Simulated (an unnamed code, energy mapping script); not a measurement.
# CrSBr monolayer: exchange couplings from total energies, part 2 of 2

Wanted: the magnetic order of CrSBr monolayer, its couplings and an estimate of its ordering temperature, by PBE+U (3.5 eV).

PBE with U = 3.5 eV on Cr d, ortho-atomic projectors; plane waves, U on orthogonalised atomic orbitals unless named otherwise, collinear spin, no spin–orbit coupling.

So far. Step 8 (Parallel start in cell B (6 atoms)): The run ends ferromagnetic. For each magnetic atom its energy differs from the parallel run of the first cell by 2.68 meV, an error that one common reference would have brought in. Step 9 (Run 5 (compensated +−; cell B, 6 atoms)): The run ends antiferromagnetic, 60.81 meV a magnetic atom above the parallel order of its cell.

**10. Order 6: parallel, cell C of 12 atoms**

Contents of input.yaml:

```yaml
crystal:
  lattice:
    - [3.540456, 0.0, 0.0]
    - [0.0, 9.510944, 0.0]
    - [0.0, 0.0, 20.607928]
  atoms:
    - { symbol: Cr, position: [0.5, 0.0, 0.45061], spin: 3.0 }
    - { symbol: Cr, position: [0.5, 0.5, 0.45061], spin: 3.0 }
    - { symbol: S, position: [0.5, 0.25, 0.471284] }
    - { symbol: S, position: [0.5, 0.75, 0.471284] }
    - { symbol: S, position: [0.0, 0.0, 0.528716] }
    - { symbol: S, position: [0.0, 0.5, 0.528716] }
    - { symbol: Br, position: [0.0, 0.0, 0.363938] }
    - { symbol: Br, position: [0.0, 0.5, 0.363938] }
    - { symbol: Cr, position: [0.0, 0.25, 0.54939], spin: 3.0 }
    - { symbol: Cr, position: [0.0, 0.75, 0.54939], spin: 3.0 }
    - { symbol: Br, position: [0.5, 0.25, 0.636062] }
    - { symbol: Br, position: [0.5, 0.75, 0.636062] }
magnetization:
  spin_polarized: true
kpoints:
  mp_grid: { grid: [7, 3, 1] }
hamiltonian:
  xc: pbe
  hubbard:
    sites:
      - { species: Cr, l: d, u_eff: 3.5 }
      - { site: 0, l: d, u_eff: 3.5, starting_ns: [{ spin: up, occupation_matrix: cr1_major }, { spin: down, occupation_matrix: cr1_minor }] }
      - { site: 1, l: d, u_eff: 3.5, starting_ns: [{ spin: up, occupation_matrix: cr1_major }, { spin: down, occupation_matrix: cr1_minor }] }
      - { site: 8, l: d, u_eff: 3.5, starting_ns: [{ spin: up, occupation_matrix: cr5_major }, { spin: down, occupation_matrix: cr5_minor }] }
      - { site: 9, l: d, u_eff: 3.5, starting_ns: [{ spin: up, occupation_matrix: cr5_major }, { spin: down, occupation_matrix: cr5_minor }] }
    projectors: ortho-atomic
    occupation_matrices:
      cr1_major:
        matrix:
          - [0.862, 0.0, 0.0, -0.213, 0.0]
          - [0.0, 0.535, 0.0, 0.0, 0.0]
          - [0.0, 0.0, 0.981, 0.0, 0.0]
          - [-0.213, 0.0, 0.0, 0.623, 0.0]
          - [0.0, 0.0, 0.0, 0.0, 0.988]
      cr1_minor:
        matrix:
          - [0.103, 0.0, 0.0, 0.078, 0.0]
          - [0.0, 0.256, 0.0, 0.0, 0.0]
          - [0.0, 0.0, 0.061, 0.0, 0.0]
          - [0.078, 0.0, 0.0, 0.203, 0.0]
          - [0.0, 0.0, 0.0, 0.0, 0.061]
      cr5_major:
        matrix:
          - [0.862, 0.0, 0.0, -0.213, 0.0]
          - [0.0, 0.535, 0.0, 0.0, 0.0]
          - [0.0, 0.0, 0.981, 0.0, 0.0]
          - [-0.213, 0.0, 0.0, 0.623, 0.0]
          - [0.0, 0.0, 0.0, 0.0, 0.988]
      cr5_minor:
        matrix:
          - [0.103, 0.0, 0.0, 0.078, 0.0]
          - [0.0, 0.256, 0.0, 0.0, 0.0]
          - [0.0, 0.0, 0.061, 0.0, 0.0]
          - [0.078, 0.0, 0.0, 0.203, 0.0]
          - [0.0, 0.0, 0.0, 0.0, 0.061]
scf:
  occupations: { method: fermi_dirac, width: 0.05 }
output:
  eigenvalues: true
```

Launch:

```console
dft run input.yaml --threads 4 --pin off --max-ram 8192MiB --backend cpu --events-out ev --progress --plain --runs-dir out
```

Elapsed: 16 s, on 4 threads of Arm Neoverse V2, shared host; peak memory 1.9 GiB; 62 s of CPU time.

The run ends ferromagnetic. For each magnetic atom its energy differs from the parallel run of the first cell by 2.68 meV, an error that one common reference would have brought in.

**11. Order 7: compensated +−+−, cell C of 12 atoms**

This order reverses 0 of the 2 neighbours at 3.54 Å, 2 of the 4 neighbours at 3.60 Å and 2 of the 2 neighbours at 4.75 Å, counted for an average magnetic atom.

input.yaml: that of step 10 with these lines changed.

```diff
@@ -7,3 +7,3 @@
     - { symbol: Cr, position: [0.5, 0.0, 0.45061], spin: 3.0 }
-    - { symbol: Cr, position: [0.5, 0.5, 0.45061], spin: 3.0 }
+    - { symbol: Cr, position: [0.5, 0.5, 0.45061], spin: -3.0 }
     - { symbol: S, position: [0.5, 0.25, 0.471284] }
@@ -15,3 +15,3 @@
     - { symbol: Cr, position: [0.0, 0.25, 0.54939], spin: 3.0 }
-    - { symbol: Cr, position: [0.0, 0.75, 0.54939], spin: 3.0 }
+    - { symbol: Cr, position: [0.0, 0.75, 0.54939], spin: -3.0 }
     - { symbol: Br, position: [0.5, 0.25, 0.636062] }
@@ -28,5 +28,5 @@
       - { site: 0, l: d, u_eff: 3.5, starting_ns: [{ spin: up, occupation_matrix: cr1_major }, { spin: down, occupation_matrix: cr1_minor }] }
-      - { site: 1, l: d, u_eff: 3.5, starting_ns: [{ spin: up, occupation_matrix: cr1_major }, { spin: down, occupation_matrix: cr1_minor }] }
+      - { site: 1, l: d, u_eff: 3.5, starting_ns: [{ spin: up, occupation_matrix: cr1_minor }, { spin: down, occupation_matrix: cr1_major }] }
       - { site: 8, l: d, u_eff: 3.5, starting_ns: [{ spin: up, occupation_matrix: cr5_major }, { spin: down, occupation_matrix: cr5_minor }] }
-      - { site: 9, l: d, u_eff: 3.5, starting_ns: [{ spin: up, occupation_matrix: cr5_major }, { spin: down, occupation_matrix: cr5_minor }] }
+      - { site: 9, l: d, u_eff: 3.5, starting_ns: [{ spin: up, occupation_matrix: cr5_minor }, { spin: down, occupation_matrix: cr5_major }] }
     projectors: ortho-atomic
```

Run time: 11 s. Hardware: 4 threads; peak memory 1.9 GiB; 43 s of CPU time.

The run ends antiferromagnetic, 38.90 meV a magnetic atom above the parallel order of its cell.

**12. Uncompensated +++− start in cell C (12 atoms)**

This order reverses 0 of the 2 neighbours at 3.54 Å, 2 of the 4 neighbours at 3.60 Å and 1 of the 2 neighbours at 4.75 Å, counted for an average magnetic atom.

input.yaml: that of step 11 with these lines changed.

```diff
@@ -7,3 +7,3 @@
     - { symbol: Cr, position: [0.5, 0.0, 0.45061], spin: 3.0 }
-    - { symbol: Cr, position: [0.5, 0.5, 0.45061], spin: -3.0 }
+    - { symbol: Cr, position: [0.5, 0.5, 0.45061], spin: 3.0 }
     - { symbol: S, position: [0.5, 0.25, 0.471284] }
@@ -28,3 +28,3 @@
       - { site: 0, l: d, u_eff: 3.5, starting_ns: [{ spin: up, occupation_matrix: cr1_major }, { spin: down, occupation_matrix: cr1_minor }] }
-      - { site: 1, l: d, u_eff: 3.5, starting_ns: [{ spin: up, occupation_matrix: cr1_minor }, { spin: down, occupation_matrix: cr1_major }] }
+      - { site: 1, l: d, u_eff: 3.5, starting_ns: [{ spin: up, occupation_matrix: cr1_major }, { spin: down, occupation_matrix: cr1_minor }] }
       - { site: 8, l: d, u_eff: 3.5, starting_ns: [{ spin: up, occupation_matrix: cr5_major }, { spin: down, occupation_matrix: cr5_minor }] }
```

Elapsed: 28 s, on 4 threads; peak memory 1.7 GiB.

The run ends ferrimagnetic, 34.82 meV a magnetic atom above the parallel order of its cell.

**13. From energies to couplings**

Each energy difference is a sum of couplings weighted by the pairs that the order reverses. A few near shells are fitted to the differences by least squares. Energies are those extrapolated to zero occupation width, not the free energies F.

The orders that converged (zero: parallel moments in the same cell):

| order | atoms | energy (meV a magnetic atom) | moments (μB) | moments kept as typed | opposed neighbours at 3.54, 3.60, 4.75 Å |
| --- | --- | --- | --- | --- | --- |
| parallel in cell A | 12 | 0.00 | 2.94 | yes | 0, 0, 0 |
| compensated +−+− in cell A | 12 | 69.70 | 2.89 | yes | 2, 2, 2 |
| uncompensated +++− in cell A | 12 | 49.40 | 2.86 to 2.92 | yes | 1, 2, 1 |
| parallel in cell B | 6 | 0.00 | 2.94 | yes | 0, 0, 0 |
| compensated +− in cell B | 6 | 60.81 | 2.88 | yes | 0, 4, 0 |
| parallel in cell C | 12 | 0.00 | 2.94 | yes | 0, 0, 0 |
| compensated +−+− in cell C | 12 | 38.90 | 2.93 | yes | 0, 2, 2 |
| uncompensated +++− in cell C | 12 | 34.82 | 2.90 to 2.95 | yes | 0, 2, 1 |

The Heisenberg fit (each pair counts twice, positive J is ferromagnetic):

| pair | distance (Å) | neighbours | J (meV) |
| --- | --- | --- | --- |
| Cr–Cr | 3.54 | 2 | 7.62 |
| Cr–Cr | 3.60 | 4 | 7.59 |
| Cr–Cr | 4.75 | 2 | 2.15 |

These orders cannot tell some unfitted shells from fitted ones: the value at 3.54 Å holds J(3.54) − 2 J(5.93), the value at 3.60 Å holds J(3.60) + J(6.16) + J(7.63) and the value at 4.75 Å holds J(4.75) + 2 J(5.93); other unfitted shells add to the values wholly or in part. No temperature is drawn.

**14. Results**

| Quantity | Value |
| --- | --- |
| lowest order tried | parallel |
| largest fitted value (a combination of shells), Cr–Cr at 3.54 Å | 7.62 meV |

**Reading.** Of the orders tried, CrSBr monolayer prefers parallel moments under PBE+U (3.5 eV). The largest fitted value is 7.6 meV, at 3.54 Å. It is a combination of shells that these orders cannot split, so neither its size nor its sign can be laid on that pair alone. The orders also reverse pairs at 5.93 and 6.16 Å, which are not fitted, so the fitted values hold their part too. No fitted order reverses the pairs at 7.08 Å, so their coupling is unknown and is set to zero in the model. The 5 differences hold only 3 independent equations for a pair model, so the fit of 3 couplings has none to spare and its small miss tests the pair form alone. In the fitted orders moments change by up to 2.7 % against the parallel run of the same cell, so their size stays put. With a near shell that the orders cannot separate, no temperature is given.

[Logs and program files are shortened in this print: banners, set-up blocks, solver, clock and traceback lines can be left out without a mark of their own.]

[Logs are printed without paths, hosts, clocks, repeated set-up lines and the standing remarks that a program may print on its own settings, such as how far it seeks lower states.]

[Hosts, paths, dates, database ids (printed as entryN), source tags and the programs' standing remarks are cut or masked in the printed files.]

[Where a cell is said to come from a database of computed structures, the database is the Materials Project.]
